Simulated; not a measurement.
# Angle-resolved view of the (211) face of bcc W (12-atom slab), part 3 of 3

Wanted: the bands by layer, the work function or ionisation potential, and valence spectra of the (211) face of bcc W (12-atom slab). Spin–orbit coupling is left out of the bands unless a step names it.

DFT, PBEsol, plane-wave PAW, default files, scalar-relativistic.

So far, work function, upper face (eV): step 2 (relaxing the atoms) 4.41.

### 3. Bands by layer (continued)

The planar mean, electrostatic potential oscillates, so the rows of the table below give means over windows of 2.66 Å about each position, cut where the curve ends. Its maxima inside the range that stand out by 2 % of the span (Å: eV): 9.9: -11.9, 11.2: -12.3, 12.6: -11.9, 13.8: -12.0, 15.1: -12.0, 16.4: -12.0, 17.6: -11.9, 19.0: -12.3, 20.3: -11.9. Its minima: 8.8: -15.1, 10.6: -13.2, 11.9: -13.2, 13.1: -13.1, 14.4: -13.1, 15.8: -13.1, 17.1: -13.1, 18.3: -13.2, 19.6: -13.2, 21.4: -15.1.

From the Fermi level. Table of planar mean, electrostatic potential by z; means over each step:

```
z (Å)  planar mean, electrostatic potential (eV)
 1.33                                       4.41
 3.99                                       4.41
 6.65                                       1.05
 9.31                                      -13.3
11.97                                      -12.6
14.63                                      -12.5
17.29                                      -12.5
19.95                                      -12.8
22.61                                      -5.45
25.27                                       4.35
27.93                                       4.41
```

Shapes are the site's partial DOS without matrix elements, which overweights lines from ligand s bands. The intensity, W L-beta5 by emission energy less the core level's binding energy, zero at the Fermi level; read off at these points:

```csv
emission energy less the core level's binding energy (eV),"intensity, W L-beta5 (% of the unpolarised maximum)"
-11.00,13.3
-10.75,14.2
-10.50,15.1
-10.25,16.1
-10.00,17.3
-9.75,18.5
-9.50,19.9
-9.25,21.4
-9.00,23.0
-8.75,24.9
-8.50,26.9
-8.25,29.1
-8.00,31.6
-7.75,34.3
-7.50,37.2
-7.25,40.4
-7.00,43.9
-6.75,47.6
-6.50,51.5
-6.25,55.5
-6.00,59.8
-5.75,64.1
-5.50,68.4
-5.25,72.7
-5.00,77.0
-4.75,81.0
-4.50,84.9
-4.25,88.5
-4.00,91.7
-3.75,94.5
-3.50,96.8
-3.25,98.6
-3.00,99.6
-2.75,100.0
-2.50,99.6
-2.25,98.4
-2.00,96.4
-1.75,93.7
-1.50,90.4
-1.25,86.5
-1.00,82.2
-0.75,77.5
-0.50,72.7
-0.25,67.7
0.00,62.7
0.25,57.9
0.50,53.2
0.75,48.8
1.00,44.7
1.25,40.9
```

Sums over each group's atoms; left-over states aren't shared out by site. Site centres, by row:

| group | element | shell | occupied states | centre of occupied part (eV) | centre up to the window's top (eV) |
| --- | --- | --- | --- | --- | --- |
| layer 1 | W | 6s | 0.9805 | -3.702 | -3.207 |
| layer 1 | W | 5d | 4.909 | -2.31 | -1.836 |
| layer 2 | W | 6s | 0.8881 | -4.69 | -4.303 |
| layer 2 | W | 5d | 4.918 | -2.822 | -2.345 |
| layer 3 | W | 6s | 0.8449 | -5.316 | -5.044 |
| layer 3 | W | 5d | 4.902 | -3.35 | -2.897 |
| middle | W | 6s | 1.692 | -5.264 | -5.104 |
| middle | W | 5d | 9.826 | -3.156 | -2.669 |
| other layers | W | 6s | 6.076 | -4.965 | -4.66 |
| other layers | W | 5d | 34.5 | -3.009 | -2.546 |

Window up to 1.1 eV. Shell moments, by row:

| element | shell | occupied states an atom | centre of occupied part (eV) | rms width of occupied part (eV) | centre up to the window's top (eV) | rms width up to the window's top (eV) |
| --- | --- | --- | --- | --- | --- | --- |
| W | 6s | 0.8735 | -4.9 | 2.322 | -4.584 | 2.589 |
| W | 6p* | 0.2052 | -2.436 | 1.823 | -1.791 | 2.036 |
| W | 5d | 4.922 | -2.988 | 1.533 | -2.516 | 1.88 |

Shapes are the site's partial DOS without matrix elements, which overweights lines from ligand s bands. Emission peaks, by row:

```csv
line,energy (eV),height (%)
W L-beta5,-2.75,100
```

The spectra weight each projected shell by its atomic cross section (Dirac–Hartree–Slater) and angular factor, for unpolarised light with the analyser at 54.7° from the beam. Broadening, on top of any smearing of the DOS itself: a Gaussian of 0.6 eV and a Lorentzian of 0.2 eV plus 0.08 times the binding energy (full widths), Fermi edge at 20 K. Each atom is damped by exp[−depth/(λ cos θ)], θ = 75° from the normal, λ from the universal curve. Curves are cut 10 eV under the photon energy, above any shell that the free atom's threshold puts out of reach, or at the lower edge of the window: 11.2 eV at 21.2 eV, 11.2 eV at 40.8 eV, 11.2 eV at 150 eV, 11.2 eV at 1486.7 eV and 11.2 eV at 9251.7 eV. A star in tables and legends marks shells that hold the states left over by the projection (2.2 % of the filled ones), a stand-in for orbitals that the files don't project on. Dipole terms alone, which is rough above 3 keV; no background, satellites or final-state effects.

Share of each shell in the spectrum's area (%), by photon energy:

| shell | 21.2 eV | 40.8 eV | 150 eV | 1486.7 eV | 9251.7 eV |
| --- | --- | --- | --- | --- | --- |
| W 6s | 0.1 | 0.1 | 8.8 | 2.9 | 11.6 |
| W 5d | 99.7 | 99.8 | 90.6 | 96.8 | 87.6 |

Regions along c: top from 19.0 to 26.0 Å, middle from 12.1 to 18.1 Å.

States with weight above 0.08 nearest the zero at (0,½) of the zone, within the window kept, -7.9 to 1.4 eV (levels that the program groups as degenerate share a row):

```
E (eV)  weight, total  weight, top  weight, middle
 -2.91           2.00         0.55            0.59
 -2.43           2.00         0.57            0.71
 -1.95           2.00         0.48            0.85
 -1.72           2.00         0.38            0.94
 -1.35           2.00         0.67            0.52
 -0.89           2.00         0.58            0.66
 -0.55           2.00         0.42            0.95
  0.48           2.00         0.79            0.31
  0.62           2.00         0.46            0.95
  1.18           2.00         0.54            0.65
```

States with weight above 0.08 nearest the zero at (½,½) of the zone, within the window kept, -7.9 to 1.4 eV (levels that the program groups as degenerate share a row):

| E (eV) | weight, total | weight, top | weight, middle |
| --- | --- | --- | --- |
| -2.54 | 2.00 | 0.24 | 1.28 |
| -2.47 | 2.00 | 0.47 | 0.70 |
| -2.20 | 2.00 | 0.56 | 0.77 |
| -2.15 | 2.00 | 0.32 | 1.06 |
| -1.63 | 2.00 | 0.69 | 0.49 |
| -1.52 | 2.00 | 0.77 | 0.33 |
| -0.69 | 2.00 | 0.58 | 0.57 |
| 0.19 | 2.00 | 0.57 | 0.74 |
| 1.32 | 2.00 | 0.34 | 0.96 |
| 1.35 | 2.00 | 0.33 | 1.20 |

The largest force component on a free atom is 0.015 eV/Å, so the atoms are at rest for these settings too. At the Fermi level the DOS is 6.81 states/eV a cell, and on the broadened curves W 5d holds 82 % of the total there.

### 4. Results

```yaml
work_function: 4.41 eV
w_5d_centre_of_the_filled_part_above_minus_10_ev_from_the_plotted_curve_middle: -3.17 eV
w_5d_centre_of_the_filled_part_above_minus_10_ev_from_the_plotted_curve_layer_1: -2.34 eV
w_5d_centre_of_the_filled_part_above_minus_10_ev_from_the_plotted_curve_layer_3: -3.37 eV
```

**Reading.** The Fermi level of the (211) face of bcc W (12-atom slab) lies 4.41 eV below the vacuum. Only the strongest levels a point were stored, too few to count surface states. At 21.2 eV the valence spectrum has its highest listed peaks within 10.8 eV at 2.0 eV (W 5d) and 3.0 eV (W 5d). At 1486.7 eV the valence spectrum has its highest listed peaks within 10.8 eV at 2.1 eV (W 5d), 3.0 eV (W 5d) and 4.6 eV (W 5d). The shell named is the one with most of the intensity, cross sections included, not always the one with most states there. In the main run, from 1486.7 eV towards hard X-rays the W 6s share grows by 9 points, as its cross section falls more slowly with photon energy than those of the shells it gains on. Spin–orbit coupling is left out, which matters for the heavy atoms here. The slab's own atoms span 13.8 Å, so bulk bands appear as a few quantum-well levels, and states of the two faces can mix.

Measured cost of the runs behind these results (PBEsol, W, 12 atoms, cutoff 420 eV), all on 4 threads of Arm Neoverse V1, shared host:

| run | k-mesh | wall time |
| --- | --- | --- |
| relaxation of atoms | 18×18×1 | 5 min |
| SCF, states at listed k-points, fields at the nuclei and DOS | 22×22×1 | 2.4 min |

[Logs are printed without paths, hosts, clocks, repeated set-up lines and the standing remarks that a program may print on its own settings, such as how far it seeks lower states.]

[Hosts, paths, dates, database ids (printed as entryN), source tags and the programs' standing remarks are cut or masked in the printed files.]

[Maps of the electrostatic potential energy from the program leave out the sawtooth potential of an applied field or a dipole correction, so their vacuum need not be flat; work functions include it.]
